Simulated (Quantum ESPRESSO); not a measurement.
## Tuning a hybrid functional on GaP

How does the gap of GaP depend on the share of exact exchange in a hybrid functional?

Program: Quantum ESPRESSO 7.5. Level of theory: DFT PBE, scalar-relativistic, plane waves, PseudoDojo norm-conserving pseudopotentials, table sr-pbe-0.4.1-standard, in the first sound run; inputs show where later runs differ. Results are calculated unless marked as measured.

### Step 1. Starting point

The structure is cubic, space group F-43m (No. 216). Conventional cell: a = 5.451 Å, b = 5.451 Å, c = 5.451 Å, α = 90.00°, β = 90.00°, γ = 90.00°. Ga has 4 P at 2.36 Å nearest. Nearest to P lie 4 Ga at 2.36 Å. Farther neighbours are not listed.

### Step 2. Ground state

The semilocal ground state, on a finer mesh, as the point of departure.

The input, scf.in:

```
&control
   calculation = 'scf'
   prefix = 'x'
   outdir = './tmp'
   pseudo_dir = './pseudo'
   tprnfor = .true.
   tstress = .true.
/
&system
   ibrav = 0
   nat = 2
   ntyp = 2
   ecutwfc = 80.0
   occupations = 'fixed'
   nbnd = 11
/
&electrons
   conv_thr = 1.0d-12
   mixing_beta = 0.7
   electron_maxstep = 100
/
ATOMIC_SPECIES
 Ga     69.7230  Ga.upf
 P      30.9738  P.upf
CELL_PARAMETERS angstrom
     0.000000000    2.725250000    2.725250000
     2.725250000    0.000000000    2.725250000
     2.725250000    2.725250000    0.000000000
ATOMIC_POSITIONS crystal
 Ga     0.000000000   0.000000000   0.000000000
 P      0.750000000   0.750000000   0.750000000
K_POINTS automatic
 8 8 8 0 0 0
```

Started as:

```console
$ OMP_NUM_THREADS=1 mpirun -n 4 pw.x -nk 4 -in scf.in > scf.out
```

The log of the run:

```text
Program PWSCF v.7.5

     This program is part of the open-source Quantum ESPRESSO suite
     for quantum simulation of materials; please cite
         "P. Giannozzi et al., J. Phys.:Condens. Matter 21 395502 (2009);
         "P. Giannozzi et al., J. Phys.:Condens. Matter 29 465901 (2017);
         "P. Giannozzi et al., J. Chem. Phys. 152 154105 (2020);
     in publications or presentations arising from this work. More details at

     Message from routine setup:
     using ibrav=0 with symmetry is DISCOURAGED, use correct ibrav instead

     G-vector sticks info
     --------------------
     sticks:   dense  smooth     PW     G-vecs:    dense   smooth      PW
     Sum        1159    1159    349                26469    26469    4279

     Using Slab Decomposition

     bravais-lattice index     =            0
     lattice parameter (alat)  =       7.2832  a.u.
     unit-cell volume          =     273.1780 (a.u.)^3
     number of atoms/cell      =            2
     number of atomic types    =            2
     number of electrons       =        18.00
     number of Kohn-Sham states=           11
     kinetic-energy cutoff     =      80.0000  Ry
     charge density cutoff     =     320.0000  Ry
     scf convergence threshold =      1.0E-12
     mixing beta               =       0.7000
     number of iterations used =            8  plain     mixing
     Exchange-correlation= PBE
                           (   1   4   3   4   0   0   0)

     celldm(1)=   7.283166  celldm(2)=   0.000000  celldm(3)=   0.000000
     celldm(4)=   0.000000  celldm(5)=   0.000000  celldm(6)=   0.000000

     crystal axes: (cart. coord. in units of alat)
               a(1) = (   0.000000   0.707107   0.707107 )
               a(2) = (   0.707107   0.000000   0.707107 )
               a(3) = (   0.707107   0.707107   0.000000 )

     reciprocal axes: (cart. coord. in units 2 pi/alat)
               b(1) = ( -0.707107  0.707107  0.707107 )
               b(2) = (  0.707107 -0.707107  0.707107 )
               b(3) = (  0.707107  0.707107 -0.707107 )

     PseudoPot. # 1 for Ga read from file:
     ./pseudo/Ga.upf
     Pseudo is Norm-conserving + core correction, Zval = 13.0
     Using radial grid of 1902 points,  6 beta functions with:
                l(1) =   0
                l(2) =   0
                l(3) =   1
                l(4) =   1
                l(5) =   2
                l(6) =   2

     PseudoPot. # 2 for P  read from file:
     ./pseudo/P.upf
     Pseudo is Norm-conserving + core correction, Zval =  5.0
     Using radial grid of 1298 points,  6 beta functions with:
                l(1) =   0
                l(2) =   0
                l(3) =   1
                l(4) =   1
                l(5) =   2
                l(6) =   2

     atomic species   valence    mass     pseudopotential
     Ga               13.00    69.72300     Ga( 1.00)
     P                 5.00    30.97380     P ( 1.00)

     24 Sym. Ops. (no inversion) found

   Cartesian axes

     site n.     atom                  positions (alat units)
         1        Ga     tau(   1) = (   0.0000000   0.0000000   0.0000000  )
         2        P      tau(   2) = (   1.0606602   1.0606602   1.0606602  )

     number of k points=    29
                       cart. coord. in units 2pi/alat
        k(    1) = (   0.0000000   0.0000000   0.0000000), wk =   0.0039062
        k(    2) = (   0.0883883   0.0883883  -0.0883883), wk =   0.0312500
        k(    3) = (   0.1767767   0.1767767  -0.1767767), wk =   0.0312500
        k(    4) = (   0.2651650   0.2651650  -0.2651650), wk =   0.0312500
        k(    5) = (  -0.3535534  -0.3535534   0.3535534), wk =   0.0156250
        k(    6) = (   0.1767767   0.0000000   0.0000000), wk =   0.0234375
        k(    7) = (   0.2651650   0.0883883  -0.0883883), wk =   0.0937500
        k(    8) = (   0.3535534   0.1767767  -0.1767767), wk =   0.0937500
        k(    9) = (  -0.2651650  -0.4419417   0.4419417), wk =   0.0937500
        k(   10) = (  -0.1767767  -0.3535534   0.3535534), wk =   0.0937500
        k(   11) = (  -0.0883883  -0.2651650   0.2651650), wk =   0.0937500
        k(   12) = (   0.0000000  -0.1767767   0.1767767), wk =   0.0468750
        k(   13) = (   0.3535534   0.0000000   0.0000000), wk =   0.0234375
        k(   14) = (   0.4419417   0.0883883  -0.0883883), wk =   0.0937500
        k(   15) = (  -0.1767767  -0.5303301   0.5303301), wk =   0.0937500
        k(   16) = (  -0.0883883  -0.4419417   0.4419417), wk =   0.0937500
[...]
k(   22) = (   0.3535534   0.1767767   0.0000000), wk =   0.0937500
        k(   23) = (  -0.2651650  -0.4419417   0.6187184), wk =   0.1875000
        k(   24) = (  -0.1767767  -0.3535534   0.5303301), wk =   0.0937500
        k(   25) = (  -0.1767767  -0.5303301   0.7071068), wk =   0.0937500
        k(   26) = (  -0.0883883  -0.4419417   0.6187184), wk =   0.1875000
        k(   27) = (   0.0000000  -0.3535534   0.5303301), wk =   0.0937500
        k(   28) = (  -0.7071068   0.1767767  -0.0000000), wk =   0.0468750
        k(   29) = (  -0.7071068   0.3535534   0.0000000), wk =   0.0234375

     Dense  grid:    26469 G-vectors     FFT dimensions: (  45,  45,  45)

     Initial potential from superposition of free atoms

     starting charge      17.9972, renormalised to      18.0000
     Starting wfcs are   13 randomized atomic wfcs

     per-process dynamical memory:    25.7 Mb

     Self-consistent Calculation

     iteration #  1     ecut=    80.00 Ry     beta= 0.70
     Davidson diagonalization with overlap
     ethr =  1.00E-02,  avg # of iterations =  3.7

     Threshold (ethr) on eigenvalues was too large:
     Diagonalizing with lowered threshold

     Davidson diagonalization with overlap
     ethr =  4.03E-04,  avg # of iterations =  2.0

     total energy              =    -166.83810563 Ry
     estimated scf accuracy    <       0.07328059 Ry

     iteration #  2     ecut=    80.00 Ry     beta= 0.70
     Davidson diagonalization with overlap
     ethr =  4.07E-04,  avg # of iterations =  2.3

     total energy              =    -166.85439097 Ry
     estimated scf accuracy    <       0.01484006 Ry

     iteration #  3     ecut=    80.00 Ry     beta= 0.70
     Davidson diagonalization with overlap
     ethr =  8.24E-05,  avg # of iterations =  2.2

     total energy              =    -166.85725707 Ry
     estimated scf accuracy    <       0.00045016 Ry

     iteration #  4     ecut=    80.00 Ry     beta= 0.70
     Davidson diagonalization with overlap
     ethr =  2.50E-06,  avg # of iterations =  5.0

     total energy              =    -166.85728963 Ry
     estimated scf accuracy    <       0.00004017 Ry

     iteration #  5     ecut=    80.00 Ry     beta= 0.70
     Davidson diagonalization with overlap
     ethr =  2.23E-07,  avg # of iterations =  2.0

     total energy              =    -166.85729883 Ry
     estimated scf accuracy    <       0.00000015 Ry

     iteration #  6     ecut=    80.00 Ry     beta= 0.70
     Davidson diagonalization with overlap
     ethr =  8.35E-10,  avg # of iterations =  5.3

     total energy              =    -166.85729914 Ry
     estimated scf accuracy    <       0.00000013 Ry

     iteration #  7     ecut=    80.00 Ry     beta= 0.70
     Davidson diagonalization with overlap
     ethr =  7.07E-10,  avg # of iterations =  2.3

     total energy              =    -166.85729919 Ry
     estimated scf accuracy    <       0.00000003 Ry

     iteration #  8     ecut=    80.00 Ry     beta= 0.70
     Davidson diagonalization with overlap
     ethr =  1.39E-10,  avg # of iterations =  1.4

     total energy              =    -166.85729919 Ry
     estimated scf accuracy    <          3.7E-09 Ry

     iteration #  9     ecut=    80.00 Ry     beta= 0.70
     Davidson diagonalization with overlap
     ethr =  2.05E-11,  avg # of iterations =  2.4

     total energy              =    -166.85729919 Ry
     estimated scf accuracy    <          2.4E-11 Ry

     iteration # 10     ecut=    80.00 Ry     beta= 0.70
     Davidson diagonalization with overlap
     ethr =  1.32E-13,  avg # of iterations =  4.6

     total energy              =    -166.85729919 Ry
     estimated scf accuracy    <          8.1E-11 Ry

     iteration # 11     ecut=    80.00 Ry     beta= 0.70
     Davidson diagonalization with overlap
     ethr =  1.32E-13,  avg # of iterations =  2.5

     total energy              =    -166.85729919 Ry
     estimated scf accuracy    <          1.6E-12 Ry

     iteration # 12     ecut=    80.00 Ry     beta= 0.70
     Davidson diagonalization with overlap
     ethr =  1.00E-13,  avg # of iterations =  1.5

     End of self-consistent calculation

          k = 0.0000 0.0000 0.0000 (  3287 PWs)   bands (ev):

    -6.9515  -6.9515  -6.9515  -6.8542  -6.8542  -4.8798   7.6130   7.6130
     7.6130   9.4313  11.5042

          k = 0.0884 0.0884-0.0884 (  3311 PWs)   bands (ev):

    -6.9651  -6.9468  -6.9468  -6.8542  -6.8542  -4.6775   5.9843   7.3838
     7.3838  10.0596  11.8531

          k = 0.1768 0.1768-0.1768 (  3317 PWs)   bands (ev):

    -6.9951  -6.9369  -6.9369  -6.8529  -6.8529  -4.1046   3.7380   6.9515
     6.9515   9.7681  12.3580

          k = 0.2652 0.2652-0.2652 (  3305 PWs)   bands (ev):

    -7.0221  -6.9293  -6.9293  -6.8490  -6.8490  -3.3057   1.8468   6.6168
     6.6168   9.4132  12.4031

          k =-0.3536-0.3536 0.3536 (  3316 PWs)   bands (ev):

    -7.0327  -6.9270  -6.9270  -6.8466  -6.8466  -2.8162   0.9825   6.4963
     6.4963   9.2841  12.3322

          k = 0.1768 0.0000 0.0000 (  3299 PWs)   bands (ev):

    -6.9739  -6.9424  -6.9424  -6.8582  -6.8510  -4.6104   6.0628   6.9666
     6.9666  10.5865  11.1141

          k = 0.2652 0.0884-0.0884 (  3311 PWs)   bands (ev):

    -6.9975  -6.9339  -6.9319  -6.8613  -6.8480  -4.1599   4.3340   6.4802
     6.5120  10.5527  11.5282

          k = 0.3536 0.1768-0.1768 (  3300 PWs)   bands (ev):

    -7.0212  -6.9274  -6.9233  -6.8594  -6.8451  -3.4182   2.4294   5.9377
     6.1908  10.3426  12.0386

          k =-0.2652-0.4419 0.4419 (  3300 PWs)   bands (ev):

    -7.0340  -6.9246  -6.9204  -6.8534  -6.8453  -2.7374   1.1769   5.5047
     6.1845  10.1955  12.0959

          k =-0.1768-0.3536 0.3536 (  3291 PWs)   bands (ev):

    -7.0300  -6.9250  -6.9228  -6.8507  -6.8492  -2.9142   1.4750   5.3509
     6.4534  10.2658  12.2865

          k =-0.0884-0.2652 0.2652 (  3310 PWs)   bands (ev):

    -7.0107  -6.9307  -6.9289  -6.8564  -6.8494  -3.6891   3.0310   5.5530
     6.9112  10.5259  12.5300

          k = 0.0000-0.1768 0.1768 (  3303 PWs)   bands (ev):

    -6.9845  -6.9414  -6.9373  -6.8570  -6.8514  -4.3511   4.8414   6.2675
     7.3439  10.6306  12.0063

          k = 0.3536 0.0000 0.0000 (  3327 PWs)   bands (ev):

    -7.0185  -6.9198  -6.9198  -6.8702  -6.8434  -3.8435   3.9395   5.9324
     5.9324   9.7984  11.3347

          k = 0.4419 0.0884-0.0884 (  3311 PWs)   bands (ev):

    -7.0368  -6.9118  -6.9091  -6.8736  -6.8401  -3.2116   2.6572   5.2109
     5.5994   9.9366  11.2683

          k =-0.1768-0.5303 0.5303 (  3295 PWs)   bands (ev):

    -7.0442  -6.9129  -6.9050  -6.8686  -6.8415  -2.4946   1.4862   4.3814
     5.5833  10.0763  12.5409

          k =-0.0884-0.4419 0.4419 (  3284 PWs)   bands (ev):

    -7.0400  -6.9176  -6.9080  -6.8597  -6.8486  -2.3664   1.3194   3.9439
     5.8850  10.3423  13.2646

          k = 0.0000-0.3536 0.3536 (  3310 PWs)   bands (ev):

[...]
k = 0.5303-0.0000 0.0000 (  3302 PWs)   bands (ev):

[...]
k =-0.0884-0.6187 0.6187 (  3295 PWs)   bands (ev):

[...]
k = 0.0000-0.5303 0.5303 (  3282 PWs)   bands (ev):

[...]
k =-0.7071 0.0000 0.0000 (  3306 PWs)   bands (ev):

[...]
k = 0.3536 0.1768 0.0000 (  3314 PWs)   bands (ev):

    -7.0183  -6.9249  -6.9210  -6.8649  -6.8451  -3.6173   3.2647   5.2189
     6.3454  10.9037  11.7061

          k =-0.2652-0.4419 0.6187 (  3296 PWs)   bands (ev):

    -7.0336  -6.9213  -6.9120  -6.8626  -6.8451  -2.8648   1.9131   4.5785
     5.8933  11.0851  12.0619

          k =-0.1768-0.3536 0.5303 (  3298 PWs)   bands (ev):

    -7.0393  -6.9208  -6.9088  -6.8590  -6.8468  -2.4109   1.1981   4.4219
     5.6809  11.0684  11.9146

          k =-0.1768-0.5303 0.7071 (  3311 PWs)   bands (ev):

    -7.0485  -6.9075  -6.8991  -6.8754  -6.8393  -2.5716   1.7918   4.5529
     5.1256  10.4457  11.0882

          k =-0.0884-0.4419 0.6187 (  3298 PWs)   bands (ev):

    -7.0490  -6.9117  -6.8958  -6.8700  -6.8435  -2.0476   1.1922   3.9005
     4.9410  10.8434  12.4925

          k = 0.0000-0.3536 0.5303 (  3293 PWs)   bands (ev):

    -7.0428  -6.9172  -6.9002  -6.8643  -6.8475  -2.2307   1.3943   3.7481
     5.2978  11.2338  13.1048

          k =-0.7071 0.1768-0.0000 (  3296 PWs)   bands (ev):

    -7.0599  -6.8990  -6.8918  -6.8782  -6.8377  -1.8733   0.9580   4.4514
     4.5256  10.3833  10.5565

          k =-0.7071 0.3536 0.0000 (  3268 PWs)   bands (ev):

    -7.0495  -6.9131  -6.8924  -6.8688  -6.8454  -1.8267   1.0686   4.0399
     4.1958  12.3172  12.4757

     highest occupied, lowest unoccupied level (ev):     7.6130    9.2577

!    total energy              =    -166.85729919 Ry
     estimated scf accuracy    <          3.5E-13 Ry

     The total energy is the sum of the following terms:
     one-electron contribution =     -76.59651753 Ry
     hartree contribution      =      52.24377611 Ry
     xc contribution           =     -46.02693388 Ry
     ewald contribution        =     -96.47762389 Ry

     convergence has been achieved in  12 iterations

     Forces acting on atoms (cartesian axes, Ry/au):

     atom    1 type  1   force =    -0.00000000    0.00000000   -0.00000000
     atom    2 type  2   force =     0.00000000   -0.00000000    0.00000000

     Total force =     0.000000     Total SCF correction =     0.000000

     Computing stress (Cartesian axis) and pressure

          total   stress  (Ry/bohr**3)                   (kbar)     P=       25.81
   0.00017548  -0.00000000  -0.00000000           25.81       -0.00       -0.00
  -0.00000000   0.00017548  -0.00000000           -0.00       25.81       -0.00
  -0.00000000  -0.00000000   0.00017548           -0.00       -0.00       25.81

     Writing all to output data dir ./tmp/x.save/ :
     XML data file, charge density, pseudopotentials, collected wavefunctions

   JOB DONE.
```

Run time: 9.9 s. Hardware: 4 MPI ranks of Arm Neoverse V1, shared host; peak memory 0.08 GiB.

Numbers from this step:

```yaml
free_energy: -2270.2092 eV
energy_per_atom: -1135.1046 eV
volume_per_atom: 20.24 Å³
pressure: 2.581 GPa
gap_on_the_ground_state_mesh: 1.645 eV
```

At this level the gap is 1.64 eV on the k-mesh of the self-consistent run, which can miss the band edges.

(Part 1 of 3 ends here.)

[Launcher and loader lines and one remark on files are left out of these logs.]

[Logs are printed without paths, hosts, clocks, repeated set-up lines and the standing remarks that a program may print on its own settings, such as how far it seeks lower states.]

[Hosts, paths, dates, database ids (printed as entryN), source tags and the programs' standing remarks are cut or masked in the printed files.]
